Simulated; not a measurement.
# Charge state 0 of Mg_Si in Si3N4 (P6_3/m), part 2 of 2

Wanted: the geometry of Mg_Si at charge 0 in Si3N4 (P6_3/m), and the states that it brings. We take a cell of 126 host atoms with 1 Si taken out and 1 Mg put in.

Plane-wave PAW DFT, PBEsol; relaxation and single points of a defect supercell.

So far. Step 2 (Geometry, PBEsol): After 100 cycles the residual stands at 1.2, against 0.70 at cycle 51 and a least value of 0.37. The cap of 100 cycles in the input ended the loop. Step 4 (Levels and charges at this geometry): From eigenstates.tsv, first k-point; energies on the run's zero. The participation number counts the atoms that a state is spread over, of 126; bands count from 0.

## Step 4: Levels and charges at this geometry (continued)

ELF in the ab plane at fractional z = 0.583, through the centre, with atoms of Si and Mg and N within 0.45 Å of it. It is the smooth field of the valence electrons, not physical close to the nuclei.

Ten even steps from '0' (0.01) to '9' (0.88), each cell a mean:
```
0001122100000000000126985796331210000
0000000000000000012127986542222100121
2122210012332100122223421112210025775
2122201378875201222467642000001588997
2212115873685101236998983000026843896
5763138955873000379626851000148868963
9985259998630001589767410000147885348
3797235653100001467752000000013311476
6983321110000000011100000000000114895
6522221000110000000000000000012226997
1122110246641000000002333100122232431
0000025789931232000368886300221357752
0001377459722131004884587200125998984
0002686588212221127965884000259824872
0002588873135786348998741001489767620
0000243212797798324553100001367763100
0000000137953796321210000000011110000
0000012149988862222100110000000000000
2100222235643222210025653122210001233
4101212455310000002689985122210158887
3001248999841000147736983322102785478
1001588458730000268658843675215985786
0004897477300000268885369987437999752
0014788752000000134311574389523554200
```
Columns run along a (13.2 Å), rows up along b (13.2 Å). Atoms in or near the plane, at fractional coordinates: Si at (0.02, 0.81), Mg at (0.36, 0.47), Si at (0.69, 0.14), Si at (0.19, 0.21), Si at (0.53, 0.88), Si at (0.86, 0.55), Si at (0.12, 0.65), Si at (0.45, 0.31), Si at (0.79, 0.98), N at (0.00, 0.67), N at (0.33, 0.32), N at (0.67, 0.00), N at (0.20, 0.45), N at (0.55, 0.12) and more.

Electrostatic potential energy in the ab plane at fractional z = 0.583, through the centre, with atoms of Si and Mg and N within 0.45 Å of it. With pseudopotentials it is smooth inside the atoms' cores, unlike the true potential.

Ten even steps from '0' (-41 eV) to '9' (13 eV), each cell a mean:
```
9999999999999999999887621363463589999
9999999999999999987433678873346899999
8767899999999999863552689987889999999
3324899997678999742336899999999975686
5536899730179999865544799999998500352
3468998401599999997101699999987313652
4578766668999999996236999999999889876
0164332689999999998889999999999999862
2543644799999999999999999999999987741
8742358999999999999999999999997433577
9887899999999877899999999999873463589
9999999867985203899997678999852335899
9999984105840005899840159999876544699
9999961148841268999611489999998300599
9999987899988789876668999999997225899
9999999999962256332489999999999888999
9999999888610253553689999999999999999
9999986435656763346899999999999999999
9999843534899987789999999877889999999
9998623447999999999876785322689998668
9998755557999999987301543643799961038
9999984004999999985114632347999721379
9999972138999999998789875458865667999
9999987789999999999999851036333379999
```
Columns run along a (13.2 Å; values clipped at the 3rd and 97th percentile), rows up along b (13.2 Å). Atoms in or near the plane, at fractional coordinates: Si at (0.02, 0.81), Mg at (0.36, 0.47), Si at (0.69, 0.14), Si at (0.19, 0.21), Si at (0.53, 0.88), Si at (0.86, 0.55), Si at (0.12, 0.65), Si at (0.45, 0.31), Si at (0.79, 0.98), N at (0.00, 0.67), N at (0.33, 0.32), N at (0.67, 0.00), N at (0.20, 0.45), N at (0.55, 0.12) and more.

Valence density in the ab plane at fractional z = 0.583, through the centre, with atoms of Si and Mg and N within 0.45 Å of it. It is the smooth field of the valence electrons, not physical close to the nuclei.

Values in units of 1e0 e/Å³, 13 rows by 16 columns, each cell a mean:
```
0.0 0.1 0.1 0.1 0.1 0.1 0.1 0.1 0.2 0.8 1.9 0.8 0.2 0.2 0.1 0.0
0.2 0.2 0.1 0.1 0.4 0.2 0.1 0.2 0.2 0.4 0.2 0.1 0.2 0.2 0.5 0.4
0.2 0.2 0.2 1.8 2.3 0.3 0.1 0.3 1.5 1.6 0.2 0.1 0.1 1.4 2.8 0.8
1.6 0.5 0.5 1.4 0.5 0.0 0.0 0.4 2.1 1.0 0.1 0.1 0.2 0.8 0.6 0.7
2.1 0.4 0.2 0.2 0.0 0.0 0.0 0.1 0.2 0.1 0.1 0.1 0.1 0.1 0.4 2.1
0.2 0.2 0.2 0.1 0.1 0.1 0.1 0.1 0.1 0.1 0.2 0.1 0.2 0.2 0.4 0.5
0.1 0.1 0.6 2.0 0.7 8.3 5.2 0.1 0.6 2.1 0.7 0.1 0.2 0.5 1.2 0.3
0.1 0.2 1.3 1.7 0.4 2.8 0.5 0.3 1.5 1.7 0.2 0.0 0.2 2.0 2.4 0.3
0.1 0.1 0.2 0.1 0.8 2.7 1.1 0.3 0.4 0.1 0.0 0.0 0.2 0.5 0.3 0.1
0.1 0.1 0.2 0.3 1.3 1.4 0.4 0.2 0.1 0.1 0.1 0.1 0.1 0.1 0.1 0.1
0.2 0.2 0.3 0.4 0.3 0.1 0.1 0.1 0.6 1.1 0.4 0.2 0.2 0.1 0.8 0.9
0.1 0.1 0.9 2.6 0.7 0.1 0.1 0.5 2.6 1.7 0.4 0.4 0.2 0.7 2.8 1.1
0.0 0.1 1.2 1.4 0.2 0.1 0.1 0.2 0.4 0.3 1.9 1.8 0.4 0.6 0.5 0.1
```
Columns run along a (13.2 Å), rows up along b (13.2 Å). Atoms in or near the plane, at fractional coordinates: Si at (0.02, 0.81), Mg at (0.36, 0.47), Si at (0.69, 0.14), Si at (0.19, 0.21), Si at (0.53, 0.88), Si at (0.86, 0.55), Si at (0.12, 0.65), Si at (0.45, 0.31), Si at (0.79, 0.98), N at (0.00, 0.67), N at (0.33, 0.32), N at (0.67, 0.00), N at (0.20, 0.45), N at (0.55, 0.12) and more.

From the caveats of place-levels on the PBEsol run of this state at a 2×2×2 shifted mesh, each cut to its opening words:

- charge 0: its displacements don't fall off away from the defect: farther atoms stand 0.02 Å off the host's places

## Step 5: Summary of results

```yaml
charge: 0
total_moment: none, the run has no spin polarisation
energy_over_the_lowest_state_of_this_charge_uncorrected: 0.05 eV
energy_gained_in_the_first_finished_relaxation_of_this_state_as_set_up: 7.41 eV, from the randomly displaced start
largest_displacement_from_the_ideal_sites: 0.22 Å
neighbours_of_mg44: N 1.93, N 1.93, N 1.95, N 1.96, Si 2.92, Si 2.92 Å
move_of_mg44_off_its_site: 0.06 Å
states_at_the_filling_edge: filled in part
```

In words: At charge 0 the cell relaxes by 7.41 eV from its start (a figure that depends in part on that start) in its first finished relaxation; after the last one (PBEsol) atoms stand up to 0.22 Å from the ideal sites. place-levels (PBEsol) holds charge 0 at 2 μB (lowest) and 0 μB (0.05 eV over the lowest), and puts (+1/0) at -0.01 eV (with band filling) and (0/−1) at 0.16 eV above the valence top, with a gap of 4.19 eV. Another run of this charge, with another spin or start, lies 0.05 eV lower under PBEsol at a 2×2×2 shifted mesh, a margin that sampling or further relaxation can turn. The energy fell by 7.412 eV from the randomly displaced start; against the sites as typed, N62 ends farthest off, by 0.22 Å, once the mean shift is taken out. Under PBEsol at a 2×2×2 shifted mesh, some levels at the filling edge are filled in part, under a smearing of 0.01 eV. Fixed occupations did not converge here, and a width of 0.01 eV did. What this leaves open: the images are only 8.7 Å apart; PBEsol makes the gap too small and tends to spread out bound carriers; force components of up to 0.16 eV/Å remain in a run at the final settings.

Measured cost of this study's runs, whether or not they are used above, on shared hosts:

| run | level | formula | atoms | charge | k-mesh | cutoff | hardware | runs | wall time |
| --- | --- | --- | --- | --- | --- | --- | --- | --- | --- |
| relaxation of atoms | PBEsol | MgSi53N72; Si3N4 | 42 to 126 | -2 to 0 | 1×1×1 to 1×1×3 | 420 eV | 4 threads of Arm Neoverse V1 | 3 | 12 s to 5.9 min each |
| relaxation of atoms | PBEsol, spin-polarised | MgSi53N72 | 126 | -1 to +1 | 1×1×1 | 420 eV | 4 threads of Arm Neoverse V1 | 4 | 11 to 20 min each |
| write-host-input (post-processing) | PBEsol | Si3N4 | 14 | 0 | – | – | 4 threads of Arm Neoverse V1 | 2 | 0.41 to 0.43 s each |
| SCF and bands | PBEsol | Si3N4 | 14 | 0 | 4×4×9 | 420 eV | 4 threads of Arm Neoverse V1 | 2 | 12 to 13 s each |
| SCF, from a saved state | PBEsol | MgSi53N72 | 126 | -2 to 0 | 2×2×2 | 420 eV | 4 threads of Arm Neoverse V1 | 6 | 3.7 to 5.6 min each |
| SCF and fields at the nuclei, from a saved state | PBEsol, spin-polarised | MgSi53N72 | 126 | -1 to +1 | 2×2×2 | 420 eV | 4 threads of Arm Neoverse V1 | 4 | 11 to 13 min each |
| SCF | PBEsol | Si3N4 | 42 | 0 | 2×2×6 | 420 eV | 4 threads of Arm Neoverse V1 | 1 | 18 s |
| place-levels (post-processing) | PBEsol | MgSi53N72 | 126 | 0 | – | – | 4 threads of Arm Neoverse V1 | 1 | 1.1 s |
| cell relaxation | PBEsol | Si3N4 | 14 | 0 | 4×4×10 | 420 eV | 4 threads of Arm Neoverse V2 | 1 | 10 s |
| DFPT phonons | PBEsol | Si3N4 | 14 | 0 | 4×4×8 | 420 eV | 4 threads of Intel Xeon 6975P-C (Granite Rapids) | 1 | 88 s |
| SCF | PBEsol | Si3N4 | 14 to 126 | 0 | 1×1×1 to 4×4×9 | 420 eV | 8 threads of Arm Neoverse V2 | 2 | 1.2 to 6.6 s each |
| relaxation of atoms | PBEsol | Si3N4 | 126 | 0 | 1×1×1 | 420 eV | 8 threads of Arm Neoverse V2 | 1 | 80 s |
| cell relaxation | PBEsol | Si; Mg | 2 | 0 | 9×9×9 to 14×14×8 | 420 eV | 2 threads of Arm Neoverse V2 | 2 | 1.6 to 5.9 s each |
| relaxation of atoms | PBEsol | N | 2 | 0 | 1×1×1 | 420 eV | 2 threads of Arm Neoverse V2 | 1 | 9.5 s |

Each time is that of one step. Some steps read the files of earlier runs, which need not all be listed here.

[Logs are printed without paths, hosts, clocks, repeated set-up lines and the standing remarks that a program may print on its own settings, such as how far it seeks lower states.]

[Hosts, paths, dates, database ids (printed as entryN), source tags and the programs' standing remarks are cut or masked in the printed files.]

[A defect's name tells the site on which it was built; relaxed atoms can leave that site.]

[For some hosts the program warned that the k-mesh of the response run may be too coarse for force constants and the static dielectric constant; such warnings are not shown here.]
